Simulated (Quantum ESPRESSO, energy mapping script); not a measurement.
# CrB2: exchange couplings from total energies

Aim: the exchange couplings of CrB2 from the energies of a few collinear orders, and the ordering temperature that they give.

Method: PBE; plane waves, collinear spin, no spin–orbit coupling, in Quantum ESPRESSO 7.5.

### 1. Set-up

Symmetry: P6/mmm, No. 191, hexagonal system. The conventional cell has a = 2.970 Å, b = 2.970 Å, c = 3.070 Å, α = 90.00°, β = 90.00°, γ = 120.00°. Nearest to Cr lie 12 B at 2.30 Å. Nearest to B lie 3 B at 1.71 Å and 6 Cr at 2.30 Å. Farther neighbours are not listed.

Coordinates:

```cif
data_structure
_symmetry_space_group_name_H-M 'P 1'
_symmetry_Int_Tables_number 1
_cell_length_a 2.9700
_cell_length_b 2.9700
_cell_length_c 3.0700
_cell_angle_alpha 90.000
_cell_angle_beta 90.000
_cell_angle_gamma 120.000
_cell_volume 23.45
loop_
_atom_site_label
_atom_site_type_symbol
_atom_site_fract_x
_atom_site_fract_y
_atom_site_fract_z
_atom_site_occupancy
Cr1 Cr 0.00000 0.00000 0.00000 1
B2 B 0.33333 0.66667 0.50000 1
B3 B 0.66667 0.33333 0.50000 1
```

No correction acts on the open shell here, which makes this the cheap baseline. These runs use Quantum ESPRESSO.

### 2. Run 1 (parallel; cell A, 6 atoms)

Each cell gets its own parallel run on the same mesh, so that most of the mesh error cancels in the differences.

The potential files are GBRV's for PBE; pw.x takes the functional from them.

The input, pw.in:

```
&control
  calculation = 'scf'
  prefix = 'pw'
  outdir = './tmp/'
  pseudo_dir = './pseudo/'
  verbosity = 'low'
/
&system
  ibrav = 0
  nat = 6
  ntyp = 2
  ecutwfc = 45
  ecutrho = 360
  nbnd = 34
  occupations = 'smearing'
  smearing = 'fd'
  degauss = 0.00734986
  nspin = 2
  starting_magnetization(1) = 0.1786
/
&electrons
  conv_thr = 1.5e-08
  electron_maxstep = 120
  mixing_beta = 0.3
  mixing_mode = 'plain'
/
ATOMIC_SPECIES
  Cr 51.9961 Cr.upf
  B 10.8100 B.upf
CELL_PARAMETERS angstrom
  2.97000000 0.00000000 0.00000000
  1.48500000 -2.57209545 -3.07000000
  1.48500000 2.57209545 -3.07000000
ATOMIC_POSITIONS crystal
  Cr 0.00000000 0.00000000 0.00000000
  Cr 0.50000000 0.50000000 0.50000000
  B 0.25000000 0.41666667 0.08333333
  B 0.75000000 0.91666667 0.58333333
  B 0.75000000 0.58333333 0.91666667
  B 0.25000000 0.08333333 0.41666667
K_POINTS automatic
  12 12 12 0 0 0
```

The run is started by

```
$ OMP_NUM_THREADS=1 mpirun -n 4 pw.x -nk 4 -in pw.in > pw.out
```

The log of the run:

```text
Program PWSCF v.7.5 starts
[...]
unit-cell volume          =     316.5254 (a.u.)^3
     number of atoms/cell      =            6
[...]
number of electrons       =        40.00
     number of Kohn-Sham states=           34
     kinetic-energy cutoff     =      45.0000  Ry
     charge density cutoff     =     360.0000  Ry
     scf convergence threshold =      1.5E-08
[...]
Exchange-correlation=  SLA  PW   PBX  PBC
[...]
atomic species   magnetization
[...]
8 Sym. Ops., with inversion, found
[...]
number of k points=   280  Fermi-Dirac smearing, width (Ry)=  0.0073
[...]
iteration #  1     ecut=    45.00 Ry     beta= 0.30
[...]
total energy              =    -374.47874463 Ry
     estimated scf accuracy    <       7.86805572 Ry
     total magnetization       =     1.34 Bohr mag/cell
     absolute magnetization    =     1.51 Bohr mag/cell
     iteration #  2     ecut=    45.00 Ry     beta= 0.30
[...]
total energy              =    -376.06572575 Ry
     estimated scf accuracy    <       3.98438421 Ry
     total magnetization       =     3.12 Bohr mag/cell
     absolute magnetization    =     3.77 Bohr mag/cell
     iteration #  3     ecut=    45.00 Ry     beta= 0.30
[...]
total energy              =    -376.69193765 Ry
     estimated scf accuracy    <       0.09113364 Ry
     total magnetization       =     3.06 Bohr mag/cell
     absolute magnetization    =     3.30 Bohr mag/cell
     iteration #  4     ecut=    45.00 Ry     beta= 0.30
[...]
total energy              =    -376.71349250 Ry
     estimated scf accuracy    <       0.00992861 Ry
     total magnetization       =     3.09 Bohr mag/cell
     absolute magnetization    =     3.40 Bohr mag/cell
     iteration #  5     ecut=    45.00 Ry     beta= 0.30
[...]
total energy              =    -376.71452175 Ry
     estimated scf accuracy    <       0.00300733 Ry
     total magnetization       =     2.99 Bohr mag/cell
     absolute magnetization    =     3.30 Bohr mag/cell
     iteration #  6     ecut=    45.00 Ry     beta= 0.30
[...]
total energy              =    -376.71464236 Ry
     estimated scf accuracy    <       0.01027370 Ry
     total magnetization       =     2.95 Bohr mag/cell
     absolute magnetization    =     3.26 Bohr mag/cell
     iteration #  7     ecut=    45.00 Ry     beta= 0.30
[...]
total energy              =    -376.71529905 Ry
     estimated scf accuracy    <       0.00037363 Ry
     total magnetization       =     2.90 Bohr mag/cell
     absolute magnetization    =     3.20 Bohr mag/cell
     iteration #  8     ecut=    45.00 Ry     beta= 0.30
[...]
total energy              =    -376.71534674 Ry
     estimated scf accuracy    <       0.00054436 Ry
     total magnetization       =     2.86 Bohr mag/cell
     absolute magnetization    =     3.15 Bohr mag/cell
     iteration #  9     ecut=    45.00 Ry     beta= 0.30
[...]
total energy              =    -376.71553828 Ry
     estimated scf accuracy    <       0.00009166 Ry
     total magnetization       =     2.77 Bohr mag/cell
     absolute magnetization    =     3.03 Bohr mag/cell
     iteration # 10     ecut=    45.00 Ry     beta= 0.30
[...]
total energy              =    -376.71549896 Ry
     estimated scf accuracy    <       0.00008928 Ry
     total magnetization       =     2.75 Bohr mag/cell
     absolute magnetization    =     3.00 Bohr mag/cell
     iteration # 11     ecut=    45.00 Ry     beta= 0.30
[...]
total energy              =    -376.71560413 Ry
     estimated scf accuracy    <       0.00001807 Ry
     total magnetization       =     2.66 Bohr mag/cell
     absolute magnetization    =     2.89 Bohr mag/cell
     iteration # 12     ecut=    45.00 Ry     beta= 0.30
[...]
total energy              =    -376.71564956 Ry
     estimated scf accuracy    <       0.00000511 Ry
     total magnetization       =     2.60 Bohr mag/cell
     absolute magnetization    =     2.81 Bohr mag/cell
     iteration # 13     ecut=    45.00 Ry     beta= 0.30
[...]
total energy              =    -376.71565819 Ry
     estimated scf accuracy    <       0.00000007 Ry
     total magnetization       =     2.58 Bohr mag/cell
     absolute magnetization    =     2.78 Bohr mag/cell
     iteration # 14     ecut=    45.00 Ry     beta= 0.30
[...]
total energy              =    -376.71565834 Ry
     estimated scf accuracy    <       0.00000003 Ry
     total magnetization       =     2.58 Bohr mag/cell
     absolute magnetization    =     2.79 Bohr mag/cell
     iteration # 15     ecut=    45.00 Ry     beta= 0.30
[...]
Magnetic moment per site  (integrated on atomic sphere of radius R)
     atom   1 (R=0.320)  charge= 11.8108  magn=  1.2289
     atom   2 (R=0.320)  charge= 11.8108  magn=  1.2289
     atom   3 (R=0.238)  charge=  1.3344  magn= -0.0147
     atom   4 (R=0.238)  charge=  1.3344  magn= -0.0147
     atom   5 (R=0.238)  charge=  1.3344  magn= -0.0147
     atom   6 (R=0.238)  charge=  1.3344  magn= -0.0147
     End of self-consistent calculation
     Number of k-points >= 100: set verbosity='high' to print the bands.
     the Fermi energy is    16.4710 ev
!    total energy              =    -376.71565844 Ry
     estimated scf accuracy    <          4.2E-09 Ry
     smearing contrib. (-TS)   =      -0.01016748 Ry
     internal energy E=F+TS    =    -376.70549095 Ry
     The total energy is F=E-TS. E is the sum of the following terms:
     one-electron contribution =    -138.61819413 Ry
     hartree contribution      =      91.86264928 Ry
     xc contribution           =     -57.21797816 Ry
     ewald contribution        =    -272.73196794 Ry
     total magnetization       =     2.58 Bohr mag/cell
     absolute magnetization    =     2.79 Bohr mag/cell
     convergence has been achieved in  15 iterations
=------------------------------------------------------------------------------=
   JOB DONE.
=------------------------------------------------------------------------------=
```

Elapsed: 2.4 min, on 4 MPI ranks of Arm Neoverse V2, shared host; peak memory 0.84 GiB.

Spin moment in the sphere by atom:

| atom | spin moment in the sphere (μB) |
| --- | --- |
| Cr1 | 1.23 |
| Cr2 | 1.23 |
| B3 | -0.01 |
| B4 | -0.01 |
| B5 | -0.01 |
| B6 | -0.01 |

The run ends ferromagnetic.

### 3. Compensated +− start in cell A (6 atoms)

This order reverses 4 of the 6 neighbours at 2.97 Å, 2 of the 2 neighbours at 3.07 Å and 4 of the 12 neighbours at 4.27 Å, counted for an average magnetic atom.

pw.in: that of step 2 with these lines changed.

```diff
@@ -10,6 +10,6 @@
   nat = 6
-  ntyp = 2
+  ntyp = 3
   ecutwfc = 45
   ecutrho = 360
-  nbnd = 34
+  nbnd = 31
   occupations = 'smearing'
@@ -19,2 +19,3 @@
   starting_magnetization(1) = 0.1786
+  starting_magnetization(2) = -0.1786
 /
@@ -27,3 +28,4 @@
 ATOMIC_SPECIES
-  Cr 51.9961 Cr.upf
+  Cr1 51.9961 Cr.upf
+  Cr2 51.9961 Cr.upf
   B 10.8100 B.upf
@@ -34,4 +36,4 @@
 ATOMIC_POSITIONS crystal
-  Cr 0.00000000 0.00000000 0.00000000
-  Cr 0.50000000 0.50000000 0.50000000
+  Cr1 0.00000000 0.00000000 0.00000000
+  Cr2 0.50000000 0.50000000 0.50000000
   B 0.25000000 0.41666667 0.08333333
```

The log of the run:

```text
[banner, memory and clock lines left out]
Program PWSCF v.7.5 starts
[...]
unit-cell volume          =     316.5254 (a.u.)^3
     number of atoms/cell      =            6
[...]
number of electrons       =        40.00
     number of Kohn-Sham states=           31
     kinetic-energy cutoff     =      45.0000  Ry
     charge density cutoff     =     360.0000  Ry
     scf convergence threshold =      1.5E-08
[...]
Exchange-correlation=  SLA  PW   PBX  PBC
[...]
atomic species   magnetization
[...]
8 Sym. Ops., with inversion, found
[...]
number of k points=   280  Fermi-Dirac smearing, width (Ry)=  0.0073
[...]
iteration #  1     ecut=    45.00 Ry     beta= 0.30
[...]
total energy              =    -374.49524403 Ry
     estimated scf accuracy    <       7.82933867 Ry
     total magnetization       =     0.00 Bohr mag/cell
     absolute magnetization    =     1.62 Bohr mag/cell
     iteration #  2     ecut=    45.00 Ry     beta= 0.30
[...]
total energy              =    -376.08115409 Ry
     estimated scf accuracy    <       3.82181551 Ry
     total magnetization       =    -0.00 Bohr mag/cell
     absolute magnetization    =     3.50 Bohr mag/cell
     iteration #  3     ecut=    45.00 Ry     beta= 0.30
[...]
total energy              =    -376.68988751 Ry
     estimated scf accuracy    <       0.08184649 Ry
     total magnetization       =    -0.00 Bohr mag/cell
     absolute magnetization    =     3.37 Bohr mag/cell
[...]
total energy              =    -376.71453426 Ry
[...]
iteration # 14     ecut=    45.00 Ry     beta= 0.30
[...]
total energy              =    -376.71453441 Ry
     estimated scf accuracy    <       0.00000002 Ry
     total magnetization       =    -0.00 Bohr mag/cell
     absolute magnetization    =     3.10 Bohr mag/cell
     iteration # 15     ecut=    45.00 Ry     beta= 0.30
[...]
Magnetic moment per site  (integrated on atomic sphere of radius R)
     atom   1 (R=0.320)  charge= 11.8098  magn=  1.3292
     atom   2 (R=0.320)  charge= 11.8098  magn= -1.3293
     atom   3 (R=0.238)  charge=  1.3360  magn=  0.0000
     atom   4 (R=0.238)  charge=  1.3360  magn=  0.0000
     atom   5 (R=0.238)  charge=  1.3360  magn=  0.0000
     atom   6 (R=0.238)  charge=  1.3360  magn=  0.0000
     End of self-consistent calculation
     Number of k-points >= 100: set verbosity='high' to print the bands.
     the Fermi energy is    16.5987 ev
!    total energy              =    -376.71453446 Ry
     estimated scf accuracy    <          5.5E-09 Ry
     smearing contrib. (-TS)   =      -0.00881934 Ry
     internal energy E=F+TS    =    -376.70571512 Ry
     The total energy is F=E-TS. E is the sum of the following terms:
     one-electron contribution =    -138.59627056 Ry
     hartree contribution      =      91.85774725 Ry
     xc contribution           =     -57.23522388 Ry
     ewald contribution        =    -272.73196794 Ry
     total magnetization       =    -0.00 Bohr mag/cell
     absolute magnetization    =     3.10 Bohr mag/cell
     convergence has been achieved in  15 iterations
```

Wall time 2.3 min (4 MPI ranks); peak memory 0.82 GiB.

Spin moment in the sphere by atom:

| atom | spin moment in the sphere (μB) |
| --- | --- |
| Cr1 | 1.33 |
| Cr2 | -1.33 |
| B3 | 0.00 |
| B4 | 0.00 |
| B5 | 0.00 |
| B6 | 0.00 |

The run ends antiferromagnetic, 3.06 meV a magnetic atom above the parallel order of its cell (energies taken at zero occupation width, not the printed F).

### 4. Run 3 (parallel; cell B, 6 atoms)

A new cell needs its own zero of energy.

This run holds the same structure in another cell (b 4.272 → 2.970 Å, c 4.272 → 6.140 Å, α 74.0 → 90.0°, β 69.7 → 90.0°, γ 69.7 → 120.0°).

The input, pw.in:

```
&control
  calculation = 'scf'
  prefix = 'pw'
  outdir = './tmp/'
  pseudo_dir = './pseudo/'
  verbosity = 'low'
/
&system
  ibrav = 0
  nat = 6
  ntyp = 2
  ecutwfc = 45
  ecutrho = 360
  nbnd = 34
  occupations = 'smearing'
  smearing = 'fd'
  degauss = 0.00734986
  nspin = 2
  starting_magnetization(1) = 0.1786
/
&electrons
  conv_thr = 1.5e-08
  electron_maxstep = 120
  mixing_beta = 0.3
  mixing_mode = 'plain'
/
ATOMIC_SPECIES
  Cr 51.9961 Cr.upf
  B 10.8100 B.upf
CELL_PARAMETERS angstrom
  2.97000000 0.00000000 0.00000000
  -1.48500000 2.57209545 0.00000000
  0.00000000 0.00000000 6.14000000
ATOMIC_POSITIONS crystal
  Cr 0.00000000 0.00000000 0.00000000
  Cr 0.00000000 0.00000000 0.50000000
  B 0.33333333 0.66666667 0.25000000
  B 0.33333333 0.66666667 0.75000000
  B 0.66666667 0.33333333 0.25000000
  B 0.66666667 0.33333333 0.75000000
K_POINTS automatic
  13 13 6 0 0 0
```

The log of the run:

```text
[banner, memory and clock lines left out]
Program PWSCF v.7.5 starts
[...]
unit-cell volume          =     316.5254 (a.u.)^3
     number of atoms/cell      =            6
[...]
number of electrons       =        40.00
     number of Kohn-Sham states=           34
     kinetic-energy cutoff     =      45.0000  Ry
     charge density cutoff     =     360.0000  Ry
[...]
internal energy E=F+TS    =    -376.70543948 Ry
     The total energy is F=E-TS. E is the sum of the following terms:
     one-electron contribution =    -138.61471314 Ry
     hartree contribution      =      91.85597036 Ry
     xc contribution           =     -57.21472876 Ry
     ewald contribution        =    -272.73196794 Ry
     total magnetization       =     2.54 Bohr mag/cell
     absolute magnetization    =     2.75 Bohr mag/cell
     convergence has been achieved in  17 iterations
[key lines of the parts left out:]
!    total energy              =    -376.71565595 Ry
the Fermi energy is    16.4704 ev
```

Elapsed: 48 s, on 4 MPI ranks; peak memory 0.51 GiB; 3.2 min of CPU time.

The run ends ferromagnetic. For each magnetic atom its energy differs from the parallel run of the first cell by 0.18 meV, an error that one common reference would have brought in.

### 5. Run 4 (compensated +−; cell B, 6 atoms)

This order reverses 0 of the 6 neighbours at 2.97 Å, 2 of the 2 neighbours at 3.07 Å and 12 of the 12 neighbours at 4.27 Å, counted for an average magnetic atom.

pw.in: that of step 4 with these lines changed.

```diff
@@ -10,6 +10,6 @@
   nat = 6
-  ntyp = 2
+  ntyp = 3
   ecutwfc = 45
   ecutrho = 360
-  nbnd = 34
+  nbnd = 31
   occupations = 'smearing'
@@ -19,2 +19,3 @@
   starting_magnetization(1) = 0.1786
+  starting_magnetization(2) = -0.1786
 /
@@ -27,3 +28,4 @@
 ATOMIC_SPECIES
-  Cr 51.9961 Cr.upf
+  Cr1 51.9961 Cr.upf
+  Cr2 51.9961 Cr.upf
   B 10.8100 B.upf
@@ -34,4 +36,4 @@
 ATOMIC_POSITIONS crystal
-  Cr 0.00000000 0.00000000 0.00000000
-  Cr 0.00000000 0.00000000 0.50000000
+  Cr1 0.00000000 0.00000000 0.00000000
+  Cr2 0.00000000 0.00000000 0.50000000
   B 0.33333333 0.66666667 0.25000000
```

The log of the run:

```text
[banner, memory and clock lines left out]
Program PWSCF v.7.5 starts
[...]
unit-cell volume          =     316.5254 (a.u.)^3
     number of atoms/cell      =            6
[...]
number of electrons       =        40.00
     number of Kohn-Sham states=           31
     kinetic-energy cutoff     =      45.0000  Ry
     charge density cutoff     =     360.0000  Ry
[...]
internal energy E=F+TS    =    -376.70163608 Ry
     The total energy is F=E-TS. E is the sum of the following terms:
     one-electron contribution =    -138.59420067 Ry
     hartree contribution      =      91.86504689 Ry
     xc contribution           =     -57.24051435 Ry
     ewald contribution        =    -272.73196794 Ry
     total magnetization       =     0.00 Bohr mag/cell
     absolute magnetization    =     3.24 Bohr mag/cell
     convergence has been achieved in  15 iterations
[key lines of the parts left out:]
!    total energy              =    -376.71360482 Ry
the Fermi energy is    16.4577 ev
```

Run time: 40 s. Hardware: 4 MPI ranks; peak memory 0.51 GiB.

The run ends antiferromagnetic, 19.91 meV a magnetic atom above the parallel order of its cell (energies taken at zero occupation width, not the printed F).

### 6. Parallel start in cell C (6 atoms)

The parallel order again, as the reference for this cell.

This run holds the same structure in another cell (b 2.970 → 3.070 Å, c 6.140 → 5.144 Å, γ 120.0 → 90.0°).

The input, pw.in:

```
&control
  calculation = 'scf'
  prefix = 'pw'
  outdir = './tmp/'
  pseudo_dir = './pseudo/'
  verbosity = 'low'
/
&system
  ibrav = 0
  nat = 6
  ntyp = 2
  ecutwfc = 45
  ecutrho = 360
  nbnd = 34
  occupations = 'smearing'
  smearing = 'fd'
  degauss = 0.00734986
  nspin = 2
  starting_magnetization(1) = 0.1786
/
&electrons
  conv_thr = 1.5e-08
  electron_maxstep = 120
  mixing_beta = 0.3
  mixing_mode = 'plain'
/
ATOMIC_SPECIES
  Cr 51.9961 Cr.upf
  B 10.8100 B.upf
CELL_PARAMETERS angstrom
  -2.97000000 0.00000000 0.00000000
  0.00000000 0.00000000 -3.07000000
  0.00000000 -5.14419090 0.00000000
ATOMIC_POSITIONS crystal
  Cr 0.50000000 0.00000000 0.50000000
  Cr 0.00000000 0.00000000 0.00000000
  B 0.50000000 0.50000000 0.16666667
  B 0.00000000 0.50000000 0.66666667
  B 0.00000000 0.50000000 0.33333333
  B 0.50000000 0.50000000 0.83333333
K_POINTS automatic
  11 11 7 0 0 0
```

The log of the run:

```text
[banner, memory and clock lines left out]
Program PWSCF v.7.5 starts
[...]
unit-cell volume          =     316.5254 (a.u.)^3
     number of atoms/cell      =            6
[...]
number of electrons       =        40.00
     number of Kohn-Sham states=           34
     kinetic-energy cutoff     =      45.0000  Ry
     charge density cutoff     =     360.0000  Ry
[...]
internal energy E=F+TS    =    -376.70544070 Ry
     The total energy is F=E-TS. E is the sum of the following terms:
     one-electron contribution =    -138.61616311 Ry
     hartree contribution      =      91.85807893 Ry
     xc contribution           =     -57.21538858 Ry
     ewald contribution        =    -272.73196794 Ry
     total magnetization       =     2.55 Bohr mag/cell
     absolute magnetization    =     2.76 Bohr mag/cell
     convergence has been achieved in  15 iterations
[key lines of the parts left out:]
!    total energy              =    -376.71562889 Ry
the Fermi energy is    16.4712 ev
```

The job ended after 68 s (4 MPI ranks; peak memory 0.61 GiB; 4.5 min of CPU time).

The run ends ferromagnetic. For each magnetic atom its energy differs from the parallel run of the first cell by 0.27 meV, an error that one common reference would have brought in.

[end of part 1 of 2]

[Logs and program files are shortened in this print: banners, set-up blocks, solver, clock and traceback lines can be left out without a mark of their own.]

[Logs are printed without paths, hosts, clocks, repeated set-up lines and the standing remarks that a program may print on its own settings, such as how far it seeks lower states.]

[Hosts, paths, dates, database ids (printed as entryN), source tags and the programs' standing remarks are cut or masked in the printed files.]

[Where a cell is said to come from a database of computed structures, the database is the Materials Project.]
